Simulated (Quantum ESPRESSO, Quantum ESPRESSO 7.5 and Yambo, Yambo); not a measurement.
# CsI (Pm-3m): Bethe-Salpeter spectra with Yambo

Wanted: excitons and ε₂ of CsI (Pm-3m), with cost.

Program: Quantum ESPRESSO 7.5 and Yambo 5.3.0. Level of theory: PBE and many-body steps on it, plane waves. Results are calculated unless marked as measured.

### 1. Set-up

It takes space group Pm-3m (No. 221, cubic). Conventional cell: a = 4.567 Å, b = 4.567 Å, c = 4.567 Å, α = 90.00°, β = 90.00°, γ = 90.00°. Nearest to Cs lie 8 I at 3.95 Å. Nearest to I lie 8 Cs at 3.95 Å. Farther neighbours and most contacts between anions are not listed.

As a file:

```cif
data_structure
_symmetry_space_group_name_H-M 'Pm-3m'
_symmetry_Int_Tables_number 221
_cell_length_a 4.5667
_cell_length_b 4.5667
_cell_length_c 4.5667
_cell_angle_alpha 90.000
_cell_angle_beta 90.000
_cell_angle_gamma 90.000
_cell_volume 95.24
loop_
_atom_site_label
_atom_site_type_symbol
_atom_site_symmetry_multiplicity
_atom_site_Wyckoff_symbol
_atom_site_fract_x
_atom_site_fract_y
_atom_site_fract_z
_atom_site_occupancy
Cs1 Cs 1 a 0.00000 0.00000 0.00000 1
I1 I 1 b 0.50000 0.50000 0.50000 1
```

The cell and positions come from the Crystallography Open Database and are kept as given unless a step says otherwise. Spin-orbit coupling is left out unless a step names it.

### 2. Empty states on the mesh, 4×4×4 mesh, 157 bands

This step: Quantum ESPRESSO 7.5; DFT, PBE, plane waves, norm-conserving pseudopotentials.

The sums over transitions need many empty states on a uniform mesh; this step solves for them.

Contents of pw.in:

```
&control
  calculation = 'nscf'
  prefix = 'x'
  outdir = 'o'
  pseudo_dir = 'pseudo'
/
&system
  ibrav = 0
  nat = 2
  ntyp = 2
  ecutwfc = 76.0
  nbnd = 157
  force_symmorphic = .true.
/
&electrons
  conv_thr = 1e-9
  electron_maxstep = 80
  diago_full_acc = .true.
  diago_thr_init = 5e-6
/
ATOMIC_SPECIES
  Cs 132.91 Cs.upf
  I 126.9 I.upf
CELL_PARAMETERS angstrom
  4.5667000000 0.0000000000 0.0000000000
  0.0000000000 4.5667000000 0.0000000000
  0.0000000000 0.0000000000 4.5667000000
ATOMIC_POSITIONS crystal
  Cs 0.0000000000 0.0000000000 0.0000000000
  I 0.5000000000 0.5000000000 0.5000000000
K_POINTS automatic
  4 4 4 0 0 0
```

Started as:

```bash
OMP_NUM_THREADS=1 mpirun -n 4 pw.x -nk 4 -in pw.in > pw.out
```

Log:

```text
Program PWSCF v.7.5 starts

     This program is part of the open-source Quantum ESPRESSO suite
     for quantum simulation of materials; please cite
         "P. Giannozzi et al., J. Phys.:Condens. Matter 21 395502 (2009);
         "P. Giannozzi et al., J. Phys.:Condens. Matter 29 465901 (2017);
         "P. Giannozzi et al., J. Chem. Phys. 152 154105 (2020);
     in publications or presentations arising from this work. More details at

     Atomic positions and unit cell read from directory:
     o/x.save/

     Message from routine setup:
[...]
38.3749  38.5163  39.2153  39.4885  40.0051  40.0051  40.6672  40.6672
     [... 8 further rows ...]
    70.7930  70.7930  70.8370  71.1224  71.4341  71.8787  72.2008  72.2330
    72.3418  72.3418  72.6305  72.6305  72.9211

          k = 0.0000 0.2500 0.2500 (  7179 PWs)   bands (ev):

     [... further k-points ...]

     highest occupied, lowest unoccupied level (ev):     4.5003    8.3877

     XML data file, pseudopotentials, collected wavefunctions

=------------------------------------------------------------------------------=
   JOB DONE.
=------------------------------------------------------------------------------=
```

Elapsed: 38 s, on 4 MPI ranks of Arm Neoverse V1, shared host; peak memory 0.6 GiB.

This step gave:

| Quantity | Value |
| --- | --- |
| gap | 3.887 eV |
| k of the valence top | 0, -0.5, -0.5 |
| k of the conduction bottom | 0, 0, 0 |
| least direct gap | 3.973 eV |
| k points computed | 10 |
| lowest point of the top converged band, above the valence top | 62.4554 eV |

On this mesh the gap is 3.887 eV.

The density comes from a self-consistent run that is not shown.

### 3. Conversion and set-up

This step: Yambo 5.3.0; conversion and set-up on PBE, plane waves, norm-conserving pseudopotentials.

The states are converted to the many-body program's format and the q mesh is built.

Started as:

```bash
(cd o/x.save; p2y > p2y.log; mv SAVE ../..); yambo > setup.log
```

Log:

```text
 Yambo, version 5.3.0

 [02] CORE Variables Setup
 =========================

  [02.01] Unit cells
  ==================

  Cell kind             :  CUB
  Atoms in the cell     :  Cs  I
  number of Cs atoms    :  1
  number of I  atoms    :  1

  List of atomic masses
  Mass of Cs    :  132.9100
  Mass of I     :  126.9000

  List of atomic coordinates    : [cc]
  Cs1       :  0.000000  0.000000  0.000000  order 1
  I1       :  4.314906  4.314906  4.314906  order 2

  Alat factors          :  8.629812  8.629812  8.629812 [a.u.]
  Direct lattice volume :  642.6937 [a.u.]
[...]
IBZ Q-points                                      :  10
 BZ  Q-points                                      :   64

 K/Q-points units:
 rlu = crystal or reduced units; cc = cartesian coordinates; iku = interal k-units

 Q [ 1]         [rlu]:  0.000000  0.000000  0.000000
 Q [ 2]         [rlu]:  0.000000  0.000000  0.250000
 Q [ 3]         [rlu]:  0.000000  0.000000 -0.500000
[...]
Q [ 8]         [rlu]:  0.250000  0.250000 -0.500000
 Q [ 9]         [rlu]:  0.250000 -0.500000 -0.500000
 Q [10]         [rlu]: -0.500000 -0.500000 -0.500000

  [03.01] X indexes
  =================

   [03.01.01] Sigma indexes
   ========================

 [06] Game Over & Game summary
```

### 4. Screening and self-energy, 4×4×4 mesh, 157 bands, screening to 149.7 eV

G0W0 replaces the xc potential by the self-energy, built once from these orbitals. Only a window of levels is corrected, while the sums run over the empty bands that the input names.

This step: G0W0 on PBE, plane waves, norm-conserving pseudopotentials.

Contents of gw1.in:

```
HF_and_locXC
gw0
dyson
ppa
em1d
rim_cut
RandQpts= 1000000
RandGvec= 1 RL
EXXRLvcs= 76 Ry
VXCRLvcs= 304 Ry
Chimod= "HARTREE"
% BndsRnXp
 1 | 157 |
%
NGsBlkXp= 11 Ry
% LongDrXp
 1 | 1 | 1 |
%
% GbndRnge
 1 | 157 |
%
DysSolver= "n"
ExtendOut
PPAPntXp= 27.21138 eV
% QPkrange
 6 | 6 | 16 | 19 |
 1 | 1 | 16 | 19 |
%
```

Started as:

```bash
OMP_NUM_THREADS=1 mpirun -n 4 yambo -F gw1.in -J gw1 -C gw1 > gw1.log
```

Log:

```text
 Yambo, version 5.3.0

 [02] CORE Variables Setup
 =========================

  [... cell, symmetries and grids as in the set-up ...]

  [02.05] Energies & Occupations
  ==============================

  [X] === General ===
  [X] Electronic Temperature                        :  0.000000  0.000000 [eV K]
  [X] Bosonic    Temperature                        :  0.000000  0.000000 [eV K]
  [X] Finite Temperature mode                       : no
  [X] El. density                                   :  0.35700E+24 [cm-3]
[...]
QP @ state[ 1 ] b range                          :  16  19
   QP @ state[ 2 ] K range                          :   6   6
   QP @ state[ 2 ] b range                          :  16  19
   GF energies kind                                 : Perdew, Burke & Ernzerhof(X)+Perdew, Burke & Ernzerhof(C)
   GF WF`s kind                                     : Perdew, Burke & Ernzerhof(X)+Perdew, Burke & Ernzerhof(C)
   Xs energies kind                                 : Perdew, Burke & Ernzerhof(X)+Perdew, Burke & Ernzerhof(C)
   Xs WF`s kind                                     : Perdew, Burke & Ernzerhof(X)+Perdew, Burke & Ernzerhof(C)

 [11] Game Over & Game summary
```

This step gave:

```yaml
g0w0_gap_on_the_points_computed: 5.649 eV
starting_gap_on_the_mesh: 3.887 eV
k_of_the_valence_top: 0, -0.5, -0.5
k_of_the_conduction_bottom: 0, 0, 0
least_direct_g0w0_gap_on_the_computed_points: 5.750 eV
```

The gap on the mesh goes from 3.89 eV to 5.65 eV, a correction of +1.76 eV.

The gap opens by 1.762 eV; the next steps shift the empty bands rigidly by 1.777 eV, the correction at the start's least direct gap.

### 5. Empty states on the mesh, 4×4×4 mesh, 39 bands

This step: Quantum ESPRESSO 7.5; DFT, PBE, plane waves, norm-conserving pseudopotentials.

pw.in, as its differences from that of step 2:

```diff
@@ -11,3 +11,3 @@
   ecutwfc = 76.0
-  nbnd = 157
+  nbnd = 39
   force_symmorphic = .true.
```

Started as:

```bash
OMP_NUM_THREADS=1 mpirun -n 4 pw.x -nk 4 -in pw.in > pw.out
```

Log:

```text
[banner, memory and clock lines left out]
Program PWSCF v.7.5 starts

     Atomic positions and unit cell read from directory:
     o/x.save/

     Message from routine setup:
     using ibrav=0 with symmetry is DISCOURAGED, use correct ibrav instead

     G-vector sticks info

     bravais-lattice index     =            0
     lattice parameter (alat)  =       8.6298  a.u.
     unit-cell volume          =     642.6937 (a.u.)^3
     number of atoms/cell      =            2
     number of atomic types    =            2
     number of electrons       =        34.00
[...]
18.6556  20.0934  20.0934  20.2587  21.6566  21.6566  22.1070

          k = 0.0000 0.0000-0.5000 (  7224 PWs)   bands (ev):

  -169.0729-115.9302-115.9301-115.9301 -38.3354 -38.3354 -38.3275 -38.3273
[...]
4.2650   9.7201  11.0037  11.2403  11.2602  12.4219  12.4219  12.9319
    13.4376  13.4376  14.3955  15.3042  15.9550  18.7375  18.9452  19.0901
    19.0901  19.9771  20.3340  20.3340  21.0132  21.4640  21.4640

          k = 0.0000 0.2500 0.2500 (  7179 PWs)   bands (ev):

     [... further k-points ...]

     highest occupied, lowest unoccupied level (ev):     4.5003    8.3877

     XML data file, pseudopotentials, collected wavefunctions
```

Elapsed: 7.7 s, on 4 MPI ranks; peak memory 0.34 GiB.

Numbers from this step:

- gap: 3.887 eV
- k of the valence top: 0, -0.5, -0.5
- k of the conduction bottom: 0, 0, 0
- least direct gap: 3.973 eV
- k points computed: 10
- lowest point of the top converged band, above the valence top: 16.57 eV

On this mesh the gap is 3.887 eV.

### 6. Conversion and set-up

This step: Yambo 5.3.0; conversion and set-up on PBE, plane waves, norm-conserving pseudopotentials.

Started as:

```bash
(cd o/x.save; p2y > p2y.log; mv SAVE ../..); yambo > setup.log
```

Log:

```text
 Yambo, version 5.3.0

 [02] CORE Variables Setup
 =========================

  [02.01] Unit cells
  ==================

  Cell kind             :  CUB
  Atoms in the cell     :  Cs  I
  number of Cs atoms    :  1
  number of I  atoms    :  1

  List of atomic masses
  Mass of Cs    :  132.9100
  Mass of I     :  126.9000

  List of atomic coordinates    : [cc]
  Cs1       :  0.000000  0.000000  0.000000  order 1
  I1       :  4.314906  4.314906  4.314906  order 2

  Alat factors          :  8.629812  8.629812  8.629812 [a.u.]
  Direct lattice volume :  642.6937 [a.u.]
[...]
IBZ Q-points                                      :  10
 BZ  Q-points                                      :   64

 K/Q-points units:
 rlu = crystal or reduced units; cc = cartesian coordinates; iku = interal k-units

 Q [ 1]         [rlu]:  0.000000  0.000000  0.000000
 Q [ 2]         [rlu]:  0.000000  0.000000  0.250000
 Q [ 3]         [rlu]:  0.000000  0.000000 -0.500000
[...]
Q [ 8]         [rlu]:  0.250000  0.250000 -0.500000
 Q [ 9]         [rlu]:  0.250000 -0.500000 -0.500000
 Q [10]         [rlu]: -0.500000 -0.500000 -0.500000

  [03.01] X indexes
  =================

   [03.01.01] Sigma indexes
   ========================

 [06] Game Over & Game summary
```

[end of part 1 of 4]

[Paths, hosts, dates, memory and timing lines, banners, echoed tables and standing remarks are left out of the program output.]

[Logs are printed without paths, hosts, clocks, repeated set-up lines and the standing remarks that a program may print on its own settings, such as how far it seeks lower states.]

[Runs of the session that timed out or met a known fault of the program may be left out.]

[Hosts, paths, dates, database ids (printed as entryN), source tags and the programs' standing remarks are cut or masked in the printed files.]
